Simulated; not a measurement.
# AlN (F-43m): Br_N, q = −1, part 2 of 2

Aim: the structure, spin and electronic states of Br_N in AlN (F-43m) with charge −1. The model is a cell of 54 host atoms with 1 N taken out and 1 Br put in.

Plane-wave PAW DFT, r2SCAN; relaxation and single points of a defect supercell at fixed charge in a uniform background.

So far: The structure; Geometry, r2SCAN.

## (3) Single point

Level of this step: plane-wave PAW DFT, r2SCAN; single point of a charged defect supercell on the structure relaxed with r2SCAN; PAW set soft_1.

Defect states can disperse in a cell of this size, so the energy is taken again at a 2×2×2 shifted mesh, on the relaxed structure. This run also reports how far each state near the gap is spread, and the spin density at the nuclei.

The sampling is now a 2×2×2 shifted mesh.

qm1_M1.point/input.yaml

```yaml
crystal:
  checkpoint: "../qm1_M1.relax.run"
  host: checkpoint
total_charge: -1
basis:
  ecutwfc: 500
  xc_grid: 2
hamiltonian:
  xc: r2scan
  pseudopotentials: { kind: paw, paw: { folder: soft_1 } }
kpoints:
  mp_grid: { grid: [2, 2, 2], shift: [0.5, 0.5, 0.5] }
magnetization:
  spin_polarized: true
  initial_magnetization: 1
  spin_locking: { lock_magnetization: hard }
scf:
  occupations: { method: fermi_dirac, width: 0.01 }
  max_iter: 60
output:
  forces: true
  eigenvalues: true
  charged_corrections:
    epsilon: 4.64
    static_epsilon: 8.51
    defect_position: [0.416667, 0.416667, 0.416667]
  eigenstates: { localisation: true }
  populations: true
  efg: {}
checkpoint:
  read: "../qm1_M1.relax.run"
  write: "../qm1_M1.point.run"
  compress: false
  write_wavefunctions: false
  write_every: 100000
```

Started as:

```
$ dft run input.yaml --threads 4 --pin off --max-ram 7536MiB --backend cpu --events-out ev --progress --plain --runs-dir out
```

Numbers of over 12 decimals in the logs are rounded to 6 here.

Output:

```text
[...]
crystal.checkpoint: the structure is that of <dir>, a `relax` run, at its step 10: its result, under r2scan at a charge of -1 e; 54 atoms read, 0 with a starting moment; crystal.structure_sha256 for this input is
[...]
Crystal: 54 atoms, lattice volume = 563.102 Å³
Basis set: ecut = 500 eV, 14331 PW (Γ), exchange–correlation on 144×144×144 points (8 copies of the dense FFT grid, shifted against one another)
Bands: 164, of which v1, the nominal top of the filled ones, is band 110 counted from 1 (109 counted from 0)
Symmetry: 1 space group operations
[...]
k-points: 4 of 8 (time reversal used)
[...]
Stability of the state it starts from, as read at its close in the collinear treatment: not read, because the mixer in use, unlike msr1, does not test its closes by its own steps (another_mixer); its run was given moments
Starting moments: Σ|m| = 1 μB on 54 of 54 sites; this step starts from the density that it was given
[...]
SCF iter  11: F=-27456.436782 eV  HF=-27456.436782 eV  |F-HF|=1.01e-9  |Δ(HF+E_count)|=   9.43e-9  Δρ=6.75e-7 (↑6.75e-7 ↓6.68e-7)  dr2=7.02e-9  dr2_τ=8.69e-11  dr2_m=2.30e-10  M=1.000 μB ∫|m|=2.595 μB  ethr=1.60e-11  ⟨swp⟩=3.2  Hψ=3014  notcnv=0
SCF 1 converged in 11 iterations: F = -27456.436782 eV  dr2 = 7.02e-9
[...]
this state was not tested for a lower state beside it, because the mixer in use, unlike msr1, does not test its closes by its own steps (another_mixer; see scf.mixing.algorithm and scf.lower_state_search)
SCF converged after 11 iterations
Magnetization: 1.0000 μB (110.0000 up, 109.0000 down)
Absolute magnetization: 2.6089 μB (∫|ρ↑−ρ↓|, with the PAW one-centre terms)
[...]
Per-site moments (μB) at R_I (Å): [(0.00154341, 0.753428), (0.033205, 0.753428), (0.00164837, 0.774358), [... 51 left out ...]
Free energy (F): -27456.436782 eV
[...]
Internal energy: -27456.436782 eV  (E = F + TS)
E sigma→0 (E₀):  -27456.436782 eV
Fermi energy:    11.191363 (↑ 11.243162, ↓ 10.971722) eV
[...]
--- Forces (eV/Å), atoms counted from 1 ---
  atom   1  Al    -0.01337893    -0.00560357    -0.00996105
  atom   2  N     -0.07680508    -0.05205258    -0.07848457
  [... 23 atoms left out ...]
  atom  26  N     -0.02969707    -0.03446996     0.03689833
  atom  27  Al     0.02543254     0.01749363     0.03718208
  atom  28  Br    -0.01733538    -0.01684192    -0.00594975
  atom  29  Al    -0.04935447    -0.05074041     0.08569441
  atom  30  N     -0.02081657    -0.03004574    -0.07989946
  [... 2 atoms left out ...]
  atom  33  Al    -0.15006943     0.16755912    -0.14574939
  atom  34  N     -0.03782236    -0.18939419    -0.03458875
  [... 9 atoms left out ...]
  atom  44  N     -0.03662312    -0.00589530    -0.03845958
  atom  45  Al     0.08359103    -0.05087124    -0.04301021
  atom  46  N     -0.07453355    -0.02919613    -0.01794814
  [... 8 atoms left out ...]
  max |Σ_I F_I| component: 9.92e-3 eV/Å
--- PAW observables at the nuclei: V_zz in 10²¹ V/m², potentials from the cell's mean, atoms counted from 1 ---
  [... 50 lines on atoms farther from the defect left out ...]
  atom  26  N  V_zz =    +0.836232   η = 0.6795   by run symmetry: allowed
            electrostatic potential = -516.891868 V   contact ρ = 1411.114458 e/Å³   contact ρ_s (e/Å³): all electrons +0.035639, valence +0.035385
  atom  27  Al V_zz =    +6.711269   η = 0.0023   by run symmetry: allowed
[...]
atom  28  Br V_zz =    +2.912702   η = 0.0766   by run symmetry: allowed
[...]
atom  29  Al V_zz =    +3.720406   η = 0.1625   by run symmetry: allowed
[...]
atom  30  N  V_zz =    -0.765380   η = 0.2835   by run symmetry: allowed
[...]
atom  33  Al V_zz =    +3.827726   η = 0.1574   by run symmetry: allowed
[...]
atom  34  N  V_zz =    -0.885446   η = 0.6085   by run symmetry: allowed
[...]
atom  44  N  V_zz =    -0.882562   η = 0.8394   by run symmetry: allowed
[...]
atom  45  Al V_zz =    +3.731256   η = 0.1624   by run symmetry: allowed
[...]
atom  46  N  V_zz =    -0.762242   η = 0.2845   by run symmetry: allowed
[...]
--- Charged-cell corrections in eV (Makov–Payne, q = -1.000 e, ε = 4.640 of the electrons, 8.510 with the ions) ---
[...]
E_corr1          = +0.542727  (monopole, q²α_M/2εL)
  F Makov-Payne    = n/a  (the rows are of the electrons' constant alone; dft place-levels tells what screens the charge)
[...]
--- Band table (eV; the first three rows and the last of 8) ---
[...]
[... further k-points left out ...]
--- Löwdin populations: 54 sites ---
  site symbol       q [e]    m [muB]
     0     Al      1.9019     0.0093
     1      N      6.0603     0.0449
  [... 23 atoms left out ...]
    25      N      6.0628     0.0044
    26     Al      1.9770     0.0027
    27     Br      6.7876     0.0039
    28     Al      2.1141     0.2322
    29      N      6.0796     0.0464
  [... 2 atoms left out ...]
    32     Al      2.1070    -0.2170
    33      N      6.0763    -0.0340
  [... 9 atoms left out ...]
    43      N      6.0681     0.0367
    44     Al      2.1138     0.2317
    45      N      6.0795     0.0464
  [... 8 atoms left out ...]
  spilling = 0.009444 (of n_electrons = 219.000000)
```

Wall time 1.9 min (4 threads of Arm Neoverse V1, shared host); peak memory 3 GiB; 7.4 min of CPU time.

Under r2SCAN at a 2×2×2 shifted mesh the largest force component on this structure is 0.19 eV/Å, so it isn't at rest in these settings.

From eigenstates.tsv, first k-point; energies on the run's zero. The participation number counts the atoms that a state is spread over, of 54; bands count from 0.

| spin | band | energy (eV) | occupation | participation | largest share on | share |
| --- | --- | --- | --- | --- | --- | --- |
| down | 103 | 6.711 | 1.00 | 28.3 | N36 | 0.06 |
| down | 104 | 6.713 | 1.00 | 28.1 | N8 | 0.07 |
| down | 105 | 6.740 | 1.00 | 16.3 | N40 | 0.11 |
| down | 106 | 6.949 | 1.00 | 18.2 | N32 | 0.10 |
| down | 107 | 6.959 | 1.00 | 16.4 | N12 | 0.13 |
| down | 108 | 10.391 | 1.00 | 11.7 | Al33 | 0.22 |
| down | 109 | 11.815 | 0.00 | 36.5 | Al27 | 0.06 |
| down | 110 | 11.942 | 0.00 | 39.3 | Al7 | 0.06 |
| down | 111 | 12.230 | 0.00 | 44.4 | Al27 | 0.06 |
| down | 112 | 12.554 | 0.00 | 46.4 | Br28 | 0.04 |
| down | 113 | 12.691 | 0.00 | 45.4 | Al27 | 0.05 |
| up | 104 | 6.700 | 1.00 | 28.2 | N48 | 0.07 |
| up | 105 | 6.723 | 1.00 | 16.6 | N16 | 0.10 |
| up | 106 | 6.931 | 1.00 | 18.0 | N12 | 0.12 |
| up | 107 | 6.934 | 1.00 | 17.9 | N16 | 0.11 |
| up | 108 | 10.385 | 1.00 | 19.5 | Al29 | 0.12 |
| up | 109 | 10.416 | 1.00 | 18.8 | Al45 | 0.11 |
| up | 110 | 11.803 | 0.00 | 28.8 | Al33 | 0.11 |
| up | 111 | 12.152 | 0.00 | 37.0 | Al27 | 0.08 |
| up | 112 | 12.492 | 0.00 | 44.5 | Br28 | 0.06 |
| up | 113 | 12.555 | 0.00 | 46.5 | Al13 | 0.04 |
| up | 114 | 12.666 | 0.00 | 45.6 | Al33 | 0.05 |

Under r2SCAN at the first k-point of a 2×2×2 shifted mesh, the highest filled state is spin up, spread over 19 of 54 atoms, and the lowest empty one, 1.39 eV above it, is spin up, spread over 29 of 54 atoms.

Valence electrons by atom (Löwdin), nearest atoms first, with the excess over far atoms of the same element, which can also hold differences between inequivalent host sites (the log counts sites from 0):

| atom | distance from the centre (Å) | electrons | excess |
| --- | --- | --- | --- |
| Br28 | 0.06 | 6.788 | - |
| Al27 | 2.29 | 1.977 | 0.037 |
| Al45 | 2.44 | 2.114 | 0.174 |
| Al33 | 2.45 | 2.107 | 0.167 |
| Al29 | 2.46 | 2.114 | 0.174 |
| N46 | 3.11 | 6.080 | 0.020 |
| N34 | 3.12 | 6.076 | 0.017 |
| N30 | 3.12 | 6.080 | 0.020 |

The largest moments in the atoms' spheres: N8 0.06, N30 0.03, N46 0.03, Al29 0.03, Al45 0.03, N2 0.03 μB.

From the caveats of place-levels on the r2SCAN run of this state at a 2×2×2 shifted mesh, each cut to its opening words:

- charge −1 (1 μB): it parts from the run at its places by a charge that spreads by about 1.5 Å along one vector (1.3 Å or more is wide), by its potential at epsilon 4.64, taken [...]
- charge −1 (1 μB): flagged: stability check not made

## (4) What came out

```
charge                                                                 : −1
total moment                                                           : 1.00 μB, locked in the input
energy gained in the first finished relaxation of this state as set up : 11.05 eV, from the randomly displaced start
largest displacement from the ideal sites                              : 0.56 Å
neighbours of Br28                                                     : Al 2.34, Al 2.43, Al 2.43, Al 2.43, N 3.07, N 3.07, N 3.07 Å
move of Br28 off its site                                              : 0.05 Å
highest filled state at the first k-point                              : spin up, spread over 19 of 54 atoms
lowest empty state at the first k-point                                : 1.39 eV above it, spin up, spread over 29 of 54 atoms
```

**Reading.** At charge −1 the cell relaxes by 11.05 eV from its start (a figure that depends in part on that start) in its first finished relaxation; after the last one (r2SCAN) atoms stand up to 0.56 Å from the ideal sites; at the first k-point the highest filled state is spread over 19 of 54 atoms and the lowest empty one lies 1.39 eV above it. place-levels (r2SCAN) holds charge −1 at 1 μB, and puts (0/−1) at 4.13 eV above the valence top, with a gap of 3.92 eV. The energy fell by 11.055 eV from the randomly displaced start; against the sites as typed, Al29 ends farthest off, by 0.56 Å, once the mean shift is taken out. Against a neutral run at the same places, place-levels reads the difference in charge as wide (1.54 Å where it is widest against the cell, wide from 1.31 Å); the carrier so read can be that of either run. What this leaves open: r2SCAN makes the gap too small and tends to spread out bound carriers; force components of up to 0.19 eV/Å remain in a run at the final settings.

[Logs are printed without paths, hosts, clocks, repeated set-up lines and the standing remarks that a program may print on its own settings, such as how far it seeks lower states.]

[Hosts, paths, dates, database ids (printed as entryN), source tags and the programs' standing remarks are cut or masked in the printed files.]

[A defect's name tells the site on which it was built; relaxed atoms can leave that site.]

[For some hosts the program warned that the k-mesh of the response run may be too coarse for force constants and the static dielectric constant; such warnings are not shown here.]
